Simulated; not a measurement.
# H_i (antibonding, by P) (−1) in a 54-atom cell of BP (F-43m), part 2 of 2

One charge state (−1) of a hydrogen interstitial in BP (F-43m), run in a cell of 54 host atoms with 1 H put in.

Plane-wave PAW DFT, r2SCAN and HSE06; relaxation and single points of a defect supercell at fixed charge in a uniform background.

So far: Starting point; Relaxing the atoms, r2SCAN.

In doubt: a hybrid run on one k-point (step 3), which bears on gaps, levels and energies.

## 3. Relaxation, HSE06

Level of this step: plane-wave PAW DFT, HSE06; relaxation of all atoms of a supercell at fixed charge in a uniform background; PAW set soft_1.

A change of functional changes the forces, most of all where a carrier localises, so the structure is relaxed again under HSE06.

The sampling is now one point at (¼, ¼, ¼).

The input, qm1.hrelax/input.yaml:

```yaml
crystal:
  checkpoint: "../qm1.relax.run"
  host: checkpoint
total_charge: -1
basis:
  ecutwfc: 420
  xc_grid: 2
hamiltonian:
  xc: hse06
  pseudopotentials: { kind: paw, paw: { folder: soft_1 } }
kpoints:
  mp_grid: { grid: [1, 1, 1], shift: [0.25, 0.25, 0.25] }
scf:
  occupations: { method: fixed }
  max_iter: 80
output:
  forces: true
  charged_corrections:
    epsilon: 9.31
    static_epsilon: 9.42
    defect_position: [0.189277, 0.522611, 0.522611]
relax:
  f_tol: 0.03
  max_steps: 40
  escape_saddle: false
checkpoint:
  write: "../qm1.hrelax.run"
  compress: false
  write_wavefunctions: true
  write_every: 100000
```

Command:

```console
$ dft run input.yaml --threads 4 --pin off --max-ram 14131MiB --backend cpu --events-out ev --progress --plain --runs-dir out
```

Numbers of over 12 decimals in the logs are rounded to 6 here.

Output:

```text
[...]
Warning: kpoints.mp_grid.shift: disabling space-group detection — at a shift other than 0 and half a step a hybrid functional's run that is held to the crystal's symmetry can end above its lowest state, and by default nothing tells of it, so the full k-mesh [...]
crystal.checkpoint: the structure is that of <dir>, a `relax` run, at its step 6: its result, under r2scan at a charge of -1 e; 55 atoms read, 0 with a starting moment; this deck's functional is hse06; no density is read with it (checkpoint.read); [...]
exact exchange: scf.exx.singularity resolves to wigner_seitz, which cuts the screened interaction at the faces of the exchange supercell's Wigner-Seitz cell, so that each pair interacts once, at the shortest of its separations (the periodic images that this [...]
[...]
davidson cushion auto → on  (no smearing: the cushion is to keep the highest requested band from converging to the state above it; pin scf.eigensolver.cushion to override)
Crystal: 55 atoms, lattice volume = 630.129 Å³
Basis set: ecut = 420 eV, 12339 PW (Γ), exchange–correlation on 144×144×144 points (8 copies of the dense FFT grid, shifted against one another)
Bands: 164, of which v1, the nominal top of the filled ones, is band 109 counted from 1 (108 counted from 0)
Symmetry: 1 space group operations
k-points: 1
[...]
SCF iter   1: F=—  HF=-24652.013165 eV  |F-HF|=—  |Δ(HF+E_count)|=         —  Δρ=9.53e-2  dr2=6.45e1  ethr=1.00e-1  ⟨swp⟩=7.0  Hψ=648  notcnv=0
[...]
SCF iter  13: F=-24631.834073 eV  HF=-24631.834073 eV  |F-HF|=2.23e-8  |Δ(HF+E_count)|=   9.74e-9  Δρ=1.83e-6  dr2=4.20e-8  ethr=1.70e-10  ⟨swp⟩=4.0  Hψ=447  notcnv=0
SCF 1 converged in 13 iterations: F = -24631.834073 eV  dr2 = 4.20e-8
[...]
Exchange kernel: α = 0.2500, screened, ω = 0.2079 Å⁻¹, Wigner–Seitz truncation, v(0) = 835.3300 eV·Å³, q-mesh 1×1×1, nearest image of the exchange supercell L = 9.62 Å, pair-density grid 36×36×36, without the augmentation charges, whose exchange is taken in [...]
Frozen-core exchange: fock
[...]
SCF iter   9: F=-24650.795353 eV  HF=-24650.795353 eV  |F-HF|=7.65e-7  |Δ(HF+E_count)|=   1.56e-5  Δρ=8.71e-6  dr2=4.25e-6  ethr=1.05e-8  ⟨swp⟩=3.0  Hψ=417  notcnv=0
SCF 2 stopped early in 9 iterations: F = -24650.795353 eV  dr2 = 4.25e-6
  Residual-converged pass: ⟨swp⟩=4.0  Hψ=446  notcnv=0  max |occ|·‖R‖ = 6.0e-6 eV (tolerance 6.7e-6 eV)  dr2=4.26e-6  dr2_onsite=8.82e-9  max |Δocc| = 0.0e0
hybrid outer 1: dexx = +7.514e-2 eV, tail = 1.72e-5 eV
SCF iter   1: F=—  HF=-24650.795088 eV  |F-HF|=—  |Δ(HF+E_count)|=         —  Δρ=1.75e-5  dr2=2.46e-6  ethr=3.94e-8  ⟨swp⟩=5.0  Hψ=378  notcnv=0
[...]
SCF iter   3: F=-24650.795088 eV  HF=-24650.795088 eV  |F-HF|=3.14e-8  |Δ(HF+E_count)|=   5.67e-7  Δρ=4.14e-6  dr2=6.88e-8  ethr=6.24e-11  ⟨swp⟩=7.0  Hψ=575  notcnv=0  defer=1
SCF 3 converged in 3 iterations: F = -24650.795088 eV  dr2 = 6.88e-8
[...]
hybrid outer 2: dexx = +7.311e-7 eV, tail = 1.41e-7 eV, Δε = 5.87e-4 eV (about 6.39e-5 eV left of the loop's levels), ΔF = 1.57e-3 eV/Å (tail 4.86e-4)
relax step   1: F+E_penalty+E_count = -24650.79508782 eV  Δ(F+E_penalty+E_count) = +0.000e0 eV  max|allowed force component| = 3.446e-1 eV/Å  Δτ_max = 0.0000 Å  (25 SCF iters, accepted)
[...]
relax step   2: F+E_penalty+E_count = -24650.82409138 eV  Δ(F+E_penalty+E_count) = -2.900e-2 eV  max|allowed force component| = 1.906e-1 eV/Å  Δτ_max = 0.0489 Å  (9 SCF iters, dr2 threshold 7.42e-6 eV, accepted)
relax step   3: F+E_penalty+E_count = -24650.83348485 eV  Δ(F+E_penalty+E_count) = -9.393e-3 eV  max|allowed force component| = 4.122e-2 eV/Å  Δτ_max = 0.0074 Å  (11 SCF iters, dr2 threshold 2.27e-6 eV, accepted)
[...]
relax step   4: F+E_penalty+E_count = -24650.83395847 eV  Δ(F+E_penalty+E_count) = -4.736e-4 eV  max|allowed force component| = 2.431e-2 eV/Å  Δτ_max = 0.0067 Å  (11 SCF iters, accepted)
hybrid SCF converged: 2 outer / 11 inner (+0 warm-up), last move |dexx| = 1.43e-8 eV, tail = 3.37e-8 eV
Stability not checked: this state was not tested for a lower state beside it, because the functional holds exact exchange (a hybrid, or Hartree-Fock), whose exchange loop this test does not read (fock_operator; see scf.lower_state_search)
Free energy (F): -24650.833958 eV
[...]
Internal energy: -24650.833958 eV  (E = F + TS)
E sigma→0 (E₀):  -24650.833958 eV
Fermi energy:    8.942694 eV
[...]
--- Forces (eV/Å), atoms counted from 1 ---
  atom   1  B     -0.00159003    -0.00101726    -0.00105273
  atom   2  P      0.00426050     0.00401898     0.00417164
  [... 1 atom left out ...]
  atom   4  P      0.00888711    -0.00495350     0.00886468
  [... 3 atoms left out ...]
  atom   8  P      0.00865400     0.00866558    -0.00471740
  [... 1 atom left out ...]
  atom  10  P      0.02425101     0.02430564     0.02426966
  atom  11  B     -0.00204746    -0.00207372    -0.01285154
  [... 5 atoms left out ...]
  atom  17  B     -0.00765777    -0.00430367    -0.00440473
  [... 9 atoms left out ...]
  atom  27  B     -0.01281357    -0.00208111    -0.00206187
  [... 1 atom left out ...]
  atom  29  B     -0.00433346    -0.00748129    -0.00436035
  [... 3 atoms left out ...]
  atom  33  B     -0.00438827    -0.00431322    -0.00768336
  [... 12 atoms left out ...]
  atom  46  P     -0.00477897     0.00872856     0.00867660
  [... 8 atoms left out ...]
  atom  55  H     -0.00844729    -0.00868410    -0.00844399
  max |Σ_I F_I| component: 1.93e-4 eV/Å
--- Charged-cell corrections in eV (Makov–Payne, q = -1.000 e, ε = 9.420) ---
[...]
E_corr1          = +0.257494  (monopole, q²α_M/2εL)
[...]
--- Band table (eV) ---
[...]
guard bands above this table: 15 of the run's 164 bands. The solve was not asked for them (output.publish_guard_bands: true or output.eigenvalues: true publishes all)
--- Relaxed structure (4 steps of the walk, 4 accepted, 0 SCFs on fresh bases) ---
  F+E_penalty+E_count = -24650.83395847 eV   max|allowed force component| = 2.431e-2 eV/Å
  atoms:
    - { symbol: B, position: [0.001227, 0.001010, 0.000542] }
    - { symbol: P, position: [0.251055, 0.250560, 0.250094] }
    [... 1 atom left out ...]
    - { symbol: P, position: [0.248488, 0.256910, 0.581667] }
    [... 3 atoms left out ...]
    - { symbol: P, position: [0.248486, 0.582132, 0.256448] }
    [... 1 atom left out ...]
    - { symbol: P, position: [0.248458, 0.582105, 0.581637] }
    - { symbol: B, position: [-0.000314, 0.333330, 0.668845] }
    [... 5 atoms left out ...]
    - { symbol: B, position: [-0.000827, 0.669143, 0.668674] }
    [... 9 atoms left out ...]
    - { symbol: B, position: [0.335667, 0.333329, 0.332864] }
    [... 1 atom left out ...]
    - { symbol: B, position: [0.335496, 0.332818, 0.668674] }
    [... 3 atoms left out ...]
    - { symbol: B, position: [0.335496, 0.669143, 0.332351] }
    [... 12 atoms left out ...]
    - { symbol: P, position: [0.923269, 0.582132, 0.581665] }
    [... 8 atoms left out ...]
    - { symbol: H, position: [0.164461, 0.498101, 0.497639] }
```

It took 3.1 min on 4 threads of Arm Neoverse V2, shared host; peak memory 1.3 GiB.

Step by step:

```csv
step,energy less that of the first step (eV),largest force component (eV/Å)
1,0.0000,0.3446
2,-0.0290,0.1906
3,-0.0384,0.0412
4,-0.0389,0.0243
```

The atoms that moved most (Å):

```
atom      dx      dy      dz  length
 H55  -0.036  -0.036  -0.036   0.063
 B23  -0.001   0.016  -0.001   0.016
 B31  -0.001  -0.001   0.016   0.016
 B53   0.016  -0.001  -0.001   0.016
 B15   0.005   0.012   0.005   0.014
 B27   0.012   0.005   0.005   0.014
 B11   0.005   0.005   0.012   0.014
 P34   0.001   0.001  -0.008   0.008
```

The largest force component ends at 0.0243 eV/Å, within the tolerance of 0.03 eV/Å. The energy fell by 0.04 eV.

Neighbours of H55 at the end:

```csv
atom,distance (Å)
P8,1.896
P4,1.896
P46,1.896
P10,1.980
B11,2.243
B27,2.243
B15,2.243
B29,2.328
B33,2.328
B17,2.328
```

## 4. Levels and charges at this geometry

Defect states can disperse in a cell of this size, so the energy is taken again at a 2×2×2 shifted mesh, on the relaxed structure. This run also reports how far each state near the gap is spread.

The sampling is now a 2×2×2 shifted mesh.

The input, qm1.hyb/input.yaml:

```yaml
crystal:
  checkpoint: "../qm1.hrelax.run"
  host: checkpoint
total_charge: -1
basis:
  ecutwfc: 420
  xc_grid: 2
hamiltonian:
  xc: hse06
  pseudopotentials: { kind: paw, paw: { folder: soft_1 } }
kpoints:
  mp_grid: { grid: [2, 2, 2], shift: [0.5, 0.5, 0.5] }
scf:
  occupations: { method: fixed }
  max_iter: 80
output:
  forces: true
  charged_corrections:
    epsilon: 9.31
    static_epsilon: 9.42
    defect_position: [0.189277, 0.522611, 0.522611]
  eigenvalues: true
  eigenstates: { localisation: true }
  populations: true
checkpoint:
  read: "../qm1.hrelax.run"
  write: "../qm1.hyb.run"
  compress: false
  write_wavefunctions: false
  write_every: 100000
```

Output:

```text
[...]
Warning: the atoms were moved onto the symmetric positions of the space group found under crystal.symmetry.tolerance 1.0e-5 (fractional; [...]
Warning: checkpoint.read: the run can stay near the saved state's solution: 6 site(s) moved relative to the saved geometry (max |Δs| = 3.411e-6 fractional); [...]
[...]
Crystal: 55 atoms, lattice volume = 630.129 Å³
Basis set: ecut = 420 eV, 12339 PW (Γ), exchange–correlation on 144×144×144 points (8 copies of the dense FFT grid, shifted against one another)
Bands: 164, of which v1, the nominal top of the filled ones, is band 109 counted from 1 (108 counted from 0)
Symmetry: 6 space group operations
[...]
k-points: 2 of 8 (time reversal used)
[...]
SCF iter   6: F=-24639.368177 eV  HF=-24639.368191 eV  |F-HF|=1.39e-5  |Δ(HF+E_count)|=   2.26e-5  Δρ=5.80e-5  dr2=3.00e-5  ethr=8.84e-8  ⟨swp⟩=4.0  Hψ=901  notcnv=0
SCF 1 stopped early in 6 iterations: F = -24639.368177 eV  dr2 = 3.00e-5
[...]
atom  46  P      0.19851276    -0.03865648    -0.03865648
  [... 8 atoms left out ...]
  atom  55  H      0.14951089     0.14951089     0.14951089
  max |Σ_I F_I| component: 2.85e-6 eV/Å
--- Charged-cell corrections in eV (Makov–Payne, q = -1.000 e, ε = 9.310 of the electrons, 9.420 with the ions) ---
[...]
E_corr1          = +0.260537  (monopole, q²α_M/2εL)
  F Makov-Payne    = n/a  (the rows are of the electrons' constant alone; dft place-levels tells what screens the charge)
[...]
--- Band table (eV) ---
[...]
--- Löwdin populations: 55 sites ---
  site symbol       q [e]
     0      B      3.6466
     1      P      4.3111
  [... 1 atom left out ...]
     3      P      4.2797
  [... 3 atoms left out ...]
     7      P      4.2797
  [... 1 atom left out ...]
     9      P      4.2793
    10      B      3.6499
  [... 5 atoms left out ...]
    16      B      3.6534
  [... 9 atoms left out ...]
    26      B      3.6499
  [... 1 atom left out ...]
    28      B      3.6534
  [... 3 atoms left out ...]
    32      B      3.6534
  [... 12 atoms left out ...]
    45      P      4.2797
  [... 8 atoms left out ...]
    54      H      1.2399
  spilling = 0.008343 (of n_electrons = 218.000000)
[key lines of the parts left out:]
Free energy (F): -24657.817324 eV
Fermi energy:    9.478292 eV
```

Elapsed: 2.9 min, on 4 threads; peak memory 4.6 GiB; 11 min of CPU time.

Under HSE06 at a 2×2×2 shifted mesh the largest force component on this structure is 0.37 eV/Å, so it isn't at rest in these settings.

From eigenstates.tsv, first k-point; energies on the run's zero. The participation number counts the atoms that a state is spread over, of 55; bands count from 0.

```csv
spin,band,energy (eV),occupation,participation,largest share on,share
both,103,7.627,2.00,52.7,B23,0.03
both,104,7.627,2.00,52.7,B53,0.03
both,105,7.913,2.00,52.3,B35,0.03
both,106,8.601,2.00,52.7,B53,0.03
both,107,8.601,2.00,52.7,B23,0.03
both,108,8.940,2.00,9.2,H55,0.30
both,109,11.214,0.00,53.7,P38,0.02
both,110,11.214,0.00,53.7,P38,0.02
both,111,11.324,0.00,50.4,P38,0.03
both,112,11.576,0.00,49.8,B13,0.03
both,113,11.576,0.00,49.8,B5,0.03
```

Under HSE06 at the first k-point of a 2×2×2 shifted mesh, the highest filled state is spread over 9 of 55 atoms, and the lowest empty one, 2.27 eV above it, is spread over 54 of 55 atoms.

Löwdin populations of the atoms near the centre, and their excess over far atoms of the same element, which can also hold differences between inequivalent host sites (the log counts sites from 0):

| atom | distance from the centre (Å) | electrons | excess |
| --- | --- | --- | --- |
| H55 | 0.58 | 1.240 | - |
| P10 | 1.40 | 4.279 | -0.036 |
| B29 | 2.03 | 3.653 | 0.007 |
| B17 | 2.04 | 3.653 | 0.007 |
| B33 | 2.04 | 3.653 | 0.007 |
| P4 | 2.14 | 4.280 | -0.036 |
| P46 | 2.15 | 4.280 | -0.036 |
| P8 | 2.15 | 4.280 | -0.036 |

From the caveats of place-levels on the HSE06 run of this state at a 2×2×2 shifted mesh, each cut to its opening words:

- charge −1: how wide its charge is, is not read beside other atoms or cores, and a band state would take no correction
- charge −1: its alignment with the host at atomic sites is doubtful: the mean over the far sites moves by +0.0596 eV from their farther parts to their nearer, more than [...]
- charge −1: the host's ions (past the first shell or, of a walk that freed a part, those that it held) aren't shown at rest: they stand up to 0.049 Å off their sites, 3.76 [...]

## 5. What came out

* charge: −1
* total moment: none, the run has no spin polarisation
* energy gained in the first finished relaxation of this state as set up: 2.24 eV, from the start as set up
* largest displacement from the places given at the start (HSE06): 0.60 Å, counted against the far atoms
* neighbours of H55 (HSE06): P 1.90, P 1.90, P 1.90, P 1.98, B 2.24, B 2.24, B 2.24 Å
* correction by place-levels, image charge and alignment (HSE06): 0.22 eV
* highest filled state at the first k-point: spread over 9 of 55 atoms
* lowest empty state at the first k-point: 2.27 eV above it, spread over 54 of 55 atoms

**Reading.** At charge −1 the cell relaxes by 2.24 eV from its start (a figure that depends in part on that start) in its first finished relaxation; after the last one (HSE06) atoms stand up to 0.60 Å from the places given at the start; at the first k-point the highest filled state is spread over 9 of 55 atoms and the lowest empty one lies 2.27 eV above it. place-levels (HSE06) holds charge −1 at 0 μB, and puts (0/−1) at 0.99 eV (no change of the lowest state) above the valence top, with a gap of 1.87 eV. The energy fell by 2.244 eV from the randomly displaced start; against the sites as typed, H55 ends farthest off, by 0.53 Å, once the mean shift is taken out. Under HSE06, from the first step to the last the energy fell by 0.039 eV, and the largest move was 0.06 Å (H55). Judged within 0.08 Å, the space group went from F-43m to R3m. What this leaves open: force components of up to 0.37 eV/Å remain in a run at the final settings.

[Logs are printed without paths, hosts, clocks, repeated set-up lines and the standing remarks that a program may print on its own settings, such as how far it seeks lower states.]

[Hosts, paths, dates, database ids (printed as entryN), source tags and the programs' standing remarks are cut or masked in the printed files.]

[A defect's name tells the site on which it was built; relaxed atoms can leave that site.]

[For some hosts the program warned that the k-mesh of the response run may be too coarse for force constants and the static dielectric constant; such warnings are not shown here.]
